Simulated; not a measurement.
# Charge state −2 of C_i (4-fold void) in SiC (F-43m)

Wanted: the geometry of C_i (4-fold void) at charge −2 in SiC (F-43m), and the states that it brings. We take a cell of 54 host atoms with 1 C put in.

Method: plane-wave PAW DFT, r2SCAN and PBEsol; relaxation and single points of a defect supercell at fixed charge in a uniform background.

## Step 1: The starting structure

The cell holds 55 atoms: 27 Si and 28 C. Cell: a = 9.242 Å, b = 9.242 Å, c = 9.242 Å, α = 60.0°, β = 60.0°, γ = 60.0°. It derives from SiC (space group F-43m). Nearest the centre at fractional (0.250, 0.917, 0.250): C55 at 0.00 Å, Si21 at 1.89 Å, Si3 at 1.89 Å, Si19 at 1.89 Å, Si33 at 1.89 Å, C4 at 2.18 Å, C20 at 2.18 Å, C2 at 2.18 Å. The cell carries charge −2.

Known beforehand: the electronic dielectric constant, 7.01, and the static one, 10.34, computed on the host (DFPT, PBEsol, on the LDA cell), and a cell off the functional's own equilibrium shifts the ionic part.

The cell's shortest repeat is 9.2 Å.

## Step 2: Relaxing the atoms, r2SCAN

Random displacements of about 0.05 Å break the site symmetry at the start, so that the relaxation can reach a distorted minimum if there is one. Forces are taken on a 2×2×2 shifted mesh. The cell holds 2 electrons more than the neutral one, with a uniform background that keeps it neutral on the whole.

Input file qm2.relax/input.yaml:

```yaml
crystal:
  lattice:
    - [0.0, 6.53484224, 6.53484224]
    - [6.53484224, 0.0, 6.53484224]
    - [6.53484224, 6.53484224, 0.0]
  atoms:
    - { symbol: Si, position: [0.0, 0.0, 0.0] }
    - { symbol: C, position: [0.08333333, 0.08333333, 0.08333333] }
    - { symbol: Si, position: [0.0, 0.0, 0.33333333] }
    - { symbol: C, position: [0.08333333, 0.08333333, 0.41666667] }
    - { symbol: Si, position: [0.0, 0.0, 0.66666667] }
    - { symbol: C, position: [0.08333333, 0.08333333, 0.75] }
    - { symbol: Si, position: [0.0, 0.33333333, 0.0] }
    - { symbol: C, position: [0.08333333, 0.41666667, 0.08333333] }
    - { symbol: Si, position: [0.0, 0.33333333, 0.33333333] }
    - { symbol: C, position: [0.08333333, 0.41666667, 0.41666667] }
    - { symbol: Si, position: [0.0, 0.33333333, 0.66666667] }
    - { symbol: C, position: [0.08333333, 0.41666667, 0.75] }
    - { symbol: Si, position: [0.0, 0.66666667, 0.0] }
    - { symbol: C, position: [0.08333333, 0.75, 0.08333333] }
    - { symbol: Si, position: [0.0, 0.66666667, 0.33333333] }
    - { symbol: C, position: [0.08333333, 0.75, 0.41666667] }
    - { symbol: Si, position: [0.0, 0.66666667, 0.66666667] }
    - { symbol: C, position: [0.08333333, 0.75, 0.75] }
    - { symbol: Si, position: [0.33333333, 0.0, 0.0] }
    - { symbol: C, position: [0.41666667, 0.08333333, 0.08333333] }
    - { symbol: Si, position: [0.33333333, 0.0, 0.33333333] }
    - { symbol: C, position: [0.41666667, 0.08333333, 0.41666667] }
    - { symbol: Si, position: [0.33333333, 0.0, 0.66666667] }
    - { symbol: C, position: [0.41666667, 0.08333333, 0.75] }
    - { symbol: Si, position: [0.33333333, 0.33333333, 0.0] }
    - { symbol: C, position: [0.41666667, 0.41666667, 0.08333333] }
    - { symbol: Si, position: [0.33333333, 0.33333333, 0.33333333] }
    - { symbol: C, position: [0.41666667, 0.41666667, 0.41666667] }
    - { symbol: Si, position: [0.33333333, 0.33333333, 0.66666667] }
    - { symbol: C, position: [0.41666667, 0.41666667, 0.75] }
    - { symbol: Si, position: [0.33333333, 0.66666667, 0.0] }
    - { symbol: C, position: [0.41666667, 0.75, 0.08333333] }
    - { symbol: Si, position: [0.33333333, 0.66666667, 0.33333333] }
    - { symbol: C, position: [0.41666667, 0.75, 0.41666667] }
    - { symbol: Si, position: [0.33333333, 0.66666667, 0.66666667] }
    - { symbol: C, position: [0.41666667, 0.75, 0.75] }
    - { symbol: Si, position: [0.66666667, 0.0, 0.0] }
    - { symbol: C, position: [0.75, 0.08333333, 0.08333333] }
    - { symbol: Si, position: [0.66666667, 0.0, 0.33333333] }
    - { symbol: C, position: [0.75, 0.08333333, 0.41666667] }
    - { symbol: Si, position: [0.66666667, 0.0, 0.66666667] }
    - { symbol: C, position: [0.75, 0.08333333, 0.75] }
    - { symbol: Si, position: [0.66666667, 0.33333333, 0.0] }
    - { symbol: C, position: [0.75, 0.41666667, 0.08333333] }
    - { symbol: Si, position: [0.66666667, 0.33333333, 0.33333333] }
    - { symbol: C, position: [0.75, 0.41666667, 0.41666667] }
    - { symbol: Si, position: [0.66666667, 0.33333333, 0.66666667] }
    - { symbol: C, position: [0.75, 0.41666667, 0.75] }
    - { symbol: Si, position: [0.66666667, 0.66666667, 0.0] }
    - { symbol: C, position: [0.75, 0.75, 0.08333333] }
    - { symbol: Si, position: [0.66666667, 0.66666667, 0.33333333] }
    - { symbol: C, position: [0.75, 0.75, 0.41666667] }
    - { symbol: Si, position: [0.66666667, 0.66666667, 0.66666667] }
    - { symbol: C, position: [0.75, 0.75, 0.75] }
    - { symbol: C, position: [0.25, 0.916667, 0.25] }
  host:
    repeats: [3, 3, 3]
    atoms:
      - { symbol: Si, position: [0.0, 0.0, 0.0] }
      - { symbol: C, position: [0.25, 0.25, 0.25] }
total_charge: -2
basis:
  ecutwfc: 500
  xc_grid: 2
hamiltonian:
  xc: r2scan
kpoints:
  mp_grid: { grid: [2, 2, 2], shift: [0.5, 0.5, 0.5] }
scf:
  occupations: { method: fixed }
  max_iter: 80
output:
  forces: true
  charged_corrections:
    epsilon: 7.01
    static_epsilon: 10.34
    defect_position: [0.25, 0.916667, 0.25]
relax:
  f_tol: 0.02
  max_steps: 80
  random_displacement: { amplitude: 0.05, seed: 3595 }
checkpoint:
  write: "../qm2.relax.run"
  compress: false
  write_wavefunctions: true
  write_every: 100000
```

On the command line:

```sh
$ dft run input.yaml --threads 4 --pin off --max-ram 7536MiB --backend cpu --events-out ev --progress --plain --runs-dir out
```

Numbers of over 12 decimals in the logs are rounded to 6 here.

The log of the run:

```text
[... repeated set-up lines and file paths are left out, and long positions are rounded to six places ...]
Engine: dft, aarch64-unknown-linux-gnu
Pseudopotentials: kind: paw
Pseudopotential: Si, paw, valence charge 4, recommended cutoff 500 eV (meta_gga), Si.paw
Pseudopotential: C, paw, valence charge 4, recommended cutoff 500 eV (meta_gga), C.paw
Functional definition: r2SCAN
  parameter k0 = 0.174
  parameter k1 = 0.065
  parameter a1 = 4.9479
  exchange = r2scan_x(k0 = k0, k1 = k1, a1 = a1)
  correlation = r2scan_c
Crystal: 55 atoms, lattice volume = 558.130 Å³
Basis set: ecut = 500 eV, 14163 PW (Γ), exchange–correlation on 144×144×144 points (8 copies of the dense FFT grid, shifted against one another)
Bands: 166, of which v1, the nominal top of the filled ones, is band 111 counted from 1 (110 counted from 0)
Symmetry: 1 space group operations
k-points: 4 of 8 (time reversal used)
Non-local potential: Si, projectors of the file, l = 0: 2, l = 1: 2, l = 2: 2
Non-local potential: C, projectors of the file, l = 0: 2, l = 1: 2, l = 2: 1
PAW form: soft (Blöchl's): semilocal exchange-correlation on the pseudo side does not see the compensation charge
PAW frozen core: Si, regenerated for the run's functional (the file was generated under x = pbe(κ = 0.804, μ = 0.219515), c = pbe(β = 0.066725))
PAW frozen core: C, regenerated for the run's functional (the file was generated under x = pbe(κ = 0.804, μ = 0.219515), c = pbe(β = 0.066725))
PAW one-centre angular grid: Si, 302 points (default); XC on 160 Gauss nodes
PAW one-centre angular grid: C, 302 points (default); XC on 239 of its mesh's 2573 points in the sphere
Initial density: superposition of atomic densities (neutral atoms scaled as one to the charged cell's electrons: chi_scale 0, normalization atom), corrected by the library's trained network
Initial wavefunctions: pseudopotential atomic-orbital guess
Functional: x = r2scan, c = r2scan; τ floored in thin density (d = 2e-4 eV/Å³)
SCF iter   1: F=—  HF=-24280.876964 eV  |F-HF|=—  |Δ(HF+E_count)|=         —  Δρ=1.42e-2  dr2=2.20e0  dr2_τ=5.39e0  ethr=1.77e-3  ⟨swp⟩=5.0  Hψ=2368  notcnv=0  defer=212
preconditioner: auto → Resta (q_TF=auto, 2.340 Å⁻¹)  ε∞=4.4  [insulator: Δε(μ)=0.148 eV  Ē_g=12.779 eV  n_scr=112 (ndim 8)  ℏωp=23.4 eV  f_vac=0.000  ε∞_Penn≈4.4]
SCF iter   2: F=—  HF=-24281.906827 eV  |F-HF|=—  |Δ(HF+E_count)|=    1.03e0  Δρ=7.87e-3  dr2=6.28e-1  dr2_τ=9.48e-2  ethr=9.89e-4  ⟨swp⟩=3.0  Hψ=1049  notcnv=0  defer=212
SCF iter   3: F=—  HF=-24281.851216 eV  |F-HF|=—  |Δ(HF+E_count)|=   5.56e-2  Δρ=3.90e-3  dr2=7.40e-2  dr2_τ=3.13e-3  ethr=2.83e-4  ⟨swp⟩=3.0  Hψ=819  notcnv=0  defer=212
SCF iter   4: F=—  HF=-24281.843054 eV  |F-HF|=—  |Δ(HF+E_count)|=   8.16e-3  Δρ=1.34e-3  dr2=1.26e-2  dr2_τ=1.04e-3  ethr=3.33e-5  ⟨swp⟩=3.0  Hψ=1148  notcnv=0  defer=212
SCF iter   5: F=—  HF=-24281.841455 eV  |F-HF|=—  |Δ(HF+E_count)|=   1.60e-3  Δρ=3.06e-4  dr2=7.97e-4  dr2_τ=6.33e-5  ethr=5.69e-6  ⟨swp⟩=2.8  Hψ=854  notcnv=0  defer=212
SCF iter   6: F=—  HF=-24281.841184 eV  |F-HF|=—  |Δ(HF+E_count)|=   2.72e-4  Δρ=1.63e-4  dr2=1.37e-4  dr2_τ=7.64e-6  ethr=3.59e-7  ⟨swp⟩=2.8  Hψ=885  notcnv=0  defer=198
SCF iter   7: F=—  HF=-24281.841210 eV  |F-HF|=—  |Δ(HF+E_count)|=   2.65e-5  Δρ=6.18e-5  dr2=2.59e-5  dr2_τ=2.19e-6  ethr=6.18e-8  ⟨swp⟩=2.2  Hψ=831  notcnv=0  defer=200
SCF iter   8: F=-24281.841212 eV  HF=-24281.841212 eV  |F-HF|=4.89e-7  |Δ(HF+E_count)|=   1.99e-6  Δρ=1.68e-5  dr2=1.63e-6  dr2_τ=1.55e-7  ethr=4.50e-9  ⟨swp⟩=4.0  Hψ=1904  notcnv=0
SCF 1 converged in 8 iterations: F = -24281.841212 eV  dr2 = 1.63e-6
  greatest PAW one-centre occupation: 0.776 electrons in one spin orbital (limit 2), on the C atom at site 54 (counted from 0), in its partial waves of l = 0
relax step   1: F+E_penalty+E_count = -24281.84121159 eV  Δ(F+E_penalty+E_count) = +0.000e0 eV  max|allowed force component| = 3.639e0 eV/Å  Δτ_max = 0.0000 Å  (8 SCF iters, dr2 threshold 1.00e-5 eV, accepted)
[... the SCF cycles and remarks between the steps are left out from here to the last step ...]
relax step   2: F+E_penalty+E_count = -24283.80386584 eV  Δ(F+E_penalty+E_count) = -1.963e0 eV  max|allowed force component| = 2.496e0 eV/Å  Δτ_max = 0.0955 Å  (7 SCF iters, dr2 threshold 1.00e-4 eV, accepted)
relax step   3: F+E_penalty+E_count = -24285.21628736 eV  Δ(F+E_penalty+E_count) = -1.412e0 eV  max|allowed force component| = 1.374e0 eV/Å  Δτ_max = 0.2000 Å  (6 SCF iters, dr2 threshold 1.00e-4 eV, accepted)
relax step   4: F+E_penalty+E_count = -24285.55437106 eV  Δ(F+E_penalty+E_count) = -3.381e-1 eV  max|allowed force component| = 1.003e0 eV/Å  Δτ_max = 0.0683 Å  (5 SCF iters, dr2 threshold 1.00e-4 eV, accepted)
relax step   5: F+E_penalty+E_count = -24285.67048296 eV  Δ(F+E_penalty+E_count) = -1.161e-1 eV  max|allowed force component| = 1.434e0 eV/Å  Δτ_max = 0.0514 Å  (5 SCF iters, dr2 threshold 1.00e-4 eV, accepted)
relax step   6: F+E_penalty+E_count = -24285.97384331 eV  Δ(F+E_penalty+E_count) = -3.034e-1 eV  max|allowed force component| = 1.664e0 eV/Å  Δτ_max = 0.1949 Å  (6 SCF iters, dr2 threshold 1.00e-4 eV, accepted)
relax step   7: F+E_penalty+E_count = -24286.04737498 eV  Δ(F+E_penalty+E_count) = -7.353e-2 eV  max|allowed force component| = 2.211e0 eV/Å  Δτ_max = 0.1944 Å  (6 SCF iters, dr2 threshold 1.00e-4 eV, accepted)
relax step   8: F+E_penalty+E_count = -24286.31428703 eV  Δ(F+E_penalty+E_count) = -2.669e-1 eV  max|allowed force component| = 1.199e0 eV/Å  Δτ_max = 0.1644 Å  (6 SCF iters, dr2 threshold 1.00e-4 eV, accepted)
relax step   9: F+E_penalty+E_count = -24286.53370231 eV  Δ(F+E_penalty+E_count) = -2.194e-1 eV  max|allowed force component| = 4.643e-1 eV/Å  Δτ_max = 0.2000 Å  (6 SCF iters, dr2 threshold 1.00e-4 eV, accepted)
relax step  10: F+E_penalty+E_count = -24286.52215128 eV  Δ(F+E_penalty+E_count) = +1.155e-2 eV  max|allowed force component| = 1.137e0 eV/Å  Δτ_max = 0.1952 Å  (7 SCF iters, dr2 threshold 3.23e-5 eV, rejected (line search))
relax step  11: F+E_penalty+E_count = -24286.64316948 eV  Δ(F+E_penalty+E_count) = -1.095e-1 eV  max|allowed force component| = 6.705e-1 eV/Å  Δτ_max = 0.0947 Å  (8 SCF iters, accepted)
relax step  12: F+E_penalty+E_count = -24286.72847891 eV  Δ(F+E_penalty+E_count) = -8.531e-2 eV  max|allowed force component| = 5.251e-1 eV/Å  Δτ_max = 0.0977 Å  (6 SCF iters, dr2 threshold 6.74e-5 eV, accepted)
relax step  13: F+E_penalty+E_count = -24286.84334355 eV  Δ(F+E_penalty+E_count) = -1.149e-1 eV  max|allowed force component| = 9.382e-1 eV/Å  Δτ_max = 0.1500 Å  (6 SCF iters, dr2 threshold 1.00e-4 eV, accepted)
relax step  14: F+E_penalty+E_count = -24286.93571464 eV  Δ(F+E_penalty+E_count) = -9.237e-2 eV  max|allowed force component| = 1.712e0 eV/Å  Δτ_max = 0.1417 Å  (6 SCF iters, dr2 threshold 1.00e-4 eV, accepted)
relax step  15: F+E_penalty+E_count = -24287.05600659 eV  Δ(F+E_penalty+E_count) = -1.203e-1 eV  max|allowed force component| = 5.531e-1 eV/Å  Δτ_max = 0.1602 Å  (6 SCF iters, dr2 threshold 1.00e-4 eV, accepted)
relax step  16: F+E_penalty+E_count = -24287.06450791 eV  Δ(F+E_penalty+E_count) = -8.501e-3 eV  max|allowed force component| = 5.645e-1 eV/Å  Δτ_max = 0.2000 Å  (6 SCF iters, dr2 threshold 3.19e-5 eV, accepted)
relax step  17: F+E_penalty+E_count = -24287.11226655 eV  Δ(F+E_penalty+E_count) = -4.776e-2 eV  max|allowed force component| = 2.087e-1 eV/Å  Δτ_max = 0.0696 Å  (5 SCF iters, dr2 threshold 3.33e-5 eV, accepted)
relax step  18: F+E_penalty+E_count = -24287.11392895 eV  Δ(F+E_penalty+E_count) = -1.662e-3 eV  max|allowed force component| = 2.453e-1 eV/Å  Δτ_max = 0.0286 Å  (5 SCF iters, dr2 threshold 5.96e-6 eV, accepted)
relax step  19: F+E_penalty+E_count = -24287.09879861 eV  Δ(F+E_penalty+E_count) = +1.513e-2 eV  max|allowed force component| = 4.577e-1 eV/Å  Δτ_max = 0.1068 Å  (6 SCF iters, dr2 threshold 8.23e-6 eV, rejected (line search))
relax step  20: F+E_penalty+E_count = -24287.11714490 eV  Δ(F+E_penalty+E_count) = -3.216e-3 eV  max|allowed force component| = 4.430e-2 eV/Å  Δτ_max = 0.0284 Å  (7 SCF iters, accepted)
relax step  21: F+E_penalty+E_count = -24287.11760212 eV  Δ(F+E_penalty+E_count) = -4.572e-4 eV  max|allowed force component| = 6.384e-2 eV/Å  Δτ_max = 0.0216 Å  (6 SCF iters, accepted)
SCF iter   1: F=—  HF=-24287.118045 eV  |F-HF|=—  |Δ(HF+E_count)|=         —  Δρ=3.57e-4  dr2=5.41e-4  dr2_τ=4.56e-4  ethr=3.08e-6  ⟨swp⟩=5.0  Hψ=1325  notcnv=0  defer=212
SCF iter   2: F=—  HF=-24287.118004 eV  |F-HF|=—  |Δ(HF+E_count)|=   4.12e-5  Δρ=1.71e-4  dr2=1.12e-4  dr2_τ=3.38e-6  ethr=2.44e-7  ⟨swp⟩=2.0  Hψ=1141  notcnv=0  defer=201
SCF iter   3: F=—  HF=-24287.117993 eV  |F-HF|=—  |Δ(HF+E_count)|=   1.11e-5  Δρ=5.93e-5  dr2=3.59e-5  dr2_τ=3.55e-6  ethr=5.05e-8  ⟨swp⟩=2.2  Hψ=915  notcnv=0  defer=194
SCF iter   4: F=—  HF=-24287.117741 eV  |F-HF|=—  |Δ(HF+E_count)|=   2.52e-4  Δρ=1.75e-5  dr2=1.09e-6  dr2_τ=6.80e-8  ethr=1.62e-8  ⟨swp⟩=2.0  Hψ=914  notcnv=0  defer=194
SCF iter   5: F=-24287.117742 eV  HF=-24287.117742 eV  |F-HF|=1.59e-8  |Δ(HF+E_count)|=   5.11e-7  Δρ=4.55e-6  dr2=8.78e-8  dr2_τ=7.62e-9  ethr=4.50e-11  ⟨swp⟩=3.0  Hψ=2374  notcnv=0
SCF 22 converged in 5 iterations: F = -24287.117742 eV  dr2 = 8.78e-8
relax step  22: F+E_penalty+E_count = -24287.11774176 eV  Δ(F+E_penalty+E_count) = -1.396e-4 eV  max|allowed force component| = 1.175e-2 eV/Å  Δτ_max = 0.0062 Å  (5 SCF iters, accepted)
NSCF: frozen V_eff on 4 k-points
the band table was solved once a step of the walk had ended and its energy, with any forces and stress, was formed, with the checks that follow a solve (3590 applications of the Hamiltonian). They found nothing against the state; [...]
iter 1 solved again at ethr=3.97e-11 eV; its pass at ethr=3.10e-3 eV (dr2=8.81e-8 eV) is discarded
SCF iter   1: F=—  HF=-24287.117742 eV  |F-HF|=—  |Δ(HF+E_count)|=         —  Δρ=4.56e-6  dr2=8.78e-8  dr2_τ=7.62e-9  ethr=3.97e-11  ⟨swp⟩=1.0  Hψ=1844  notcnv=0
SCF iter   2: F=-24287.117742 eV  HF=-24287.117742 eV  |F-HF|=1.37e-8  |Δ(HF+E_count)|=   1.88e-8  Δρ=2.71e-6  dr2=2.76e-8  dr2_τ=9.82e-10  ethr=3.95e-11  ⟨swp⟩=4.0  Hψ=1589  notcnv=0
SCF 23 converged in 2 iterations: F = -24287.117742 eV  dr2 = 2.76e-8
NSCF: frozen V_eff on 4 k-points
the band table was solved once a step of the walk had ended and its energy, with any forces and stress, was formed, with the checks that follow a solve (2389 applications of the Hamiltonian). They found nothing against the state; [...]
SCF converged after 2 iterations
Free energy (F): -24287.117742 eV
Harris-Foulkes:  -24287.117742 eV  (|F-HF|=1.37e-8)
Internal energy: -24287.117742 eV  (E = F + TS)
E sigma→0 (E₀):  -24287.117742 eV
Fermi energy:    11.921097 eV
--- Per-component energies (eV) ---
  E_band       = 737.598849
  E_kinetic    = 3824.567260
  E_local      = -2932.578015  (includes V_loc(G=0)·N_el)
  E_nonlocal   = 1401.046237
  E_hartree    = 927.366505
  E_xc         = -2812.833533
  E_vxc        = -3310.590360  (∫ρ·V_xc dr)
  E_paw        = -16851.541664  (= ΣΔE_a)
  E_vpaw       = -256.316589  (= ΣTr[D̂ρ^β])
  E_aug_tail   = 0.000229  (compensation charges beyond the density's cutoff)
  E_vtau       = 156.736629  (kinetic-family band-sum trace: ∫τ·v_τ [+ j·A + Jᵃ·Aᵃ] dr)
  E_ewald      = -7840.387406
  E_core_change = -2.757355  (= ΣΔE_core)
  E_smearing   = -0.000000  (= −TS)
  E_closure    = 0.000000  (closes the sum)
  E_deformation_potential = -36.619472  (in the stress; not in F)
  Σ components = -24287.117742   (vs F -24287.117742, Δ=0.00e0)
--- Forces (eV/Å), atoms counted from 1 ---
  atom   1  Si     0.00293462    -0.00581419    -0.00300967
  atom   2  C     -0.01171213     0.01089757    -0.00613102
  atom   3  Si     0.00274360    -0.00155717    -0.00567835
  atom   4  C     -0.00534967     0.00219599    -0.00210192
  [... 11 atoms left out ...]
  atom  16  C     -0.00178936    -0.00470873     0.00964883
  [... 2 atoms left out ...]
  atom  19  Si    -0.00240597    -0.00896008    -0.00226256
  atom  20  C      0.00255888     0.00538488     0.00134124
  atom  21  Si     0.00089835     0.00170397    -0.00015754
  [... 11 atoms left out ...]
  atom  33  Si    -0.00053035     0.00388970    -0.00241230
  atom  34  C      0.00351415    -0.00274237     0.00159483
  [... 20 atoms left out ...]
  atom  55  C     -0.00160040     0.00971228     0.00106496
  max |Σ_I F_I| component: 6.05e-3 eV/Å
--- Charged-cell corrections in eV (Makov–Payne, q = -2.000 e, ε = 10.340) ---
  F (periodic)     = -24287.117742  (uncorrected; the corrections below are reported, never added to it)
  E_corr1          = +0.977063  (monopole, q²α_M/2εL)
  F Makov-Payne    = -24286.140679  (F + E_corr1; no measured alignment; for a localised charge, not one spread in a band: unchecked)
  no potential alignment in this run, which stands beside a crystal: run the host's input off dft write-host-input, and read the two finished runs by dft place-levels (neither reads a slab, a wire or a sheet, whose cell leaves a vacuum)
--- Band table (eV) ---
  k-point 0: bands = ["-6.9907", "-6.1328", "-5.4650", "-4.9483", [... 158 left out ...] "18.3501", "18.5077", "18.5574", "18.6985"]
  k-point 1: bands = ["-6.8169", "-6.1457", "-5.7754", "-5.4514", [... 158 left out ...] "18.1510", "18.2932", "18.3567", "18.4202"]
  [... further k-points left out ...]
--- Relaxed structure (22 steps of the walk, 20 accepted, 0 SCFs on fresh bases) ---
  F+E_penalty+E_count = -24287.11774176 eV   max|allowed force component| = 1.175e-2 eV/Å
  atoms:
    - { symbol: Si, position: [-0.010631, -0.000374, -0.000555] }
    - { symbol: C, position: [0.014812, 0.103163, 0.100700] }
    - { symbol: Si, position: [0.001126, -0.001989, 0.339392] }
    - { symbol: C, position: [0.082198, 0.084079, 0.424552] }
    [... 11 atoms left out ...]
    - { symbol: C, position: [0.083216, 0.745890, 0.421383] }
    [... 2 atoms left out ...]
    - { symbol: Si, position: [0.389158, -0.019585, -0.013004] }
    - { symbol: C, position: [0.437359, 0.080152, 0.083669] }
    - { symbol: Si, position: [0.333905, -0.000358, 0.332626] }
    [... 11 atoms left out ...]
    - { symbol: Si, position: [0.334181, 0.667317, 0.332884] }
    - { symbol: C, position: [0.418029, 0.749191, 0.417394] }
    [... 20 atoms left out ...]
    - { symbol: C, position: [0.178251, 1.025509, 0.123594] }
```

Elapsed: 7.8 min, on 4 threads of Arm Neoverse V1, shared host; peak memory 2.8 GiB; 30 min of CPU time.

Step by step:

```tsv
step	energy less that of the first step (eV)	largest force component (eV/Å)
1	0.0000	3.6390
2	-1.9627	2.4960
3	-3.3751	1.3737
4	-3.7132	1.0032
5	-3.8293	1.4336
6	-4.1326	1.6641
7	-4.2062	2.2110
8	-4.4731	1.1993
9	-4.6925	0.4643
10	-4.6809	1.1372
11	-4.8020	0.6705
12	-4.8873	0.5251
13	-5.0021	0.9382
14	-5.0945	1.7120
15	-5.2148	0.5531
16	-5.2233	0.5645
17	-5.2711	0.2087
18	-5.2727	0.2453
19	-5.2576	0.4577
20	-5.2759	0.0443
21	-5.2764	0.0638
22	-5.2765	0.0118
```

Relaxation steps 10, 19 were tried and not accepted.

The atoms that moved most (Å, from the sites as typed, ahead of the random displacement, the mean shift of all atoms taken out):

```tsv
atom	dx	dy	dz	length
C55	-0.114	-1.301	0.240	1.328
C2	0.244	-0.340	-0.321	0.528
Si19	-0.212	0.274	0.234	0.418
C20	-0.018	0.131	0.112	0.173
C32	-0.094	0.098	0.009	0.136
Si1	-0.005	-0.079	-0.075	0.109
Si37	-0.015	0.073	0.040	0.084
Si7	0.050	-0.049	-0.034	0.078
```

The largest force component ends at 0.0118 eV/Å, within the tolerance of 0.02 eV/Å. The energy fell by 5.28 eV, counted from the randomly displaced start.

Neighbours of C55 at the end:

```tsv
atom	distance (Å)
C2	1.387
Si19	1.679
Si3	1.835
C20	2.503
Si7	2.510
C32	2.582
Si1	2.667
C4	2.715
```

Among the bonds that opened: C2–Si19 1.89 to 2.83 Å.

Among the atoms that came to bonding distance: C2–C55 1.39 Å (from 2.18).

[end of part 1 of 2]

[Logs are printed without paths, hosts, clocks, repeated set-up lines and the standing remarks that a program may print on its own settings, such as how far it seeks lower states.]

[Hosts, paths, dates, database ids (printed as entryN), source tags and the programs' standing remarks are cut or masked in the printed files.]

[A defect's name tells the site on which it was built; relaxed atoms can leave that site.]

[For some hosts the program warned that the k-mesh of the response run may be too coarse for force constants and the static dielectric constant; such warnings are not shown here.]
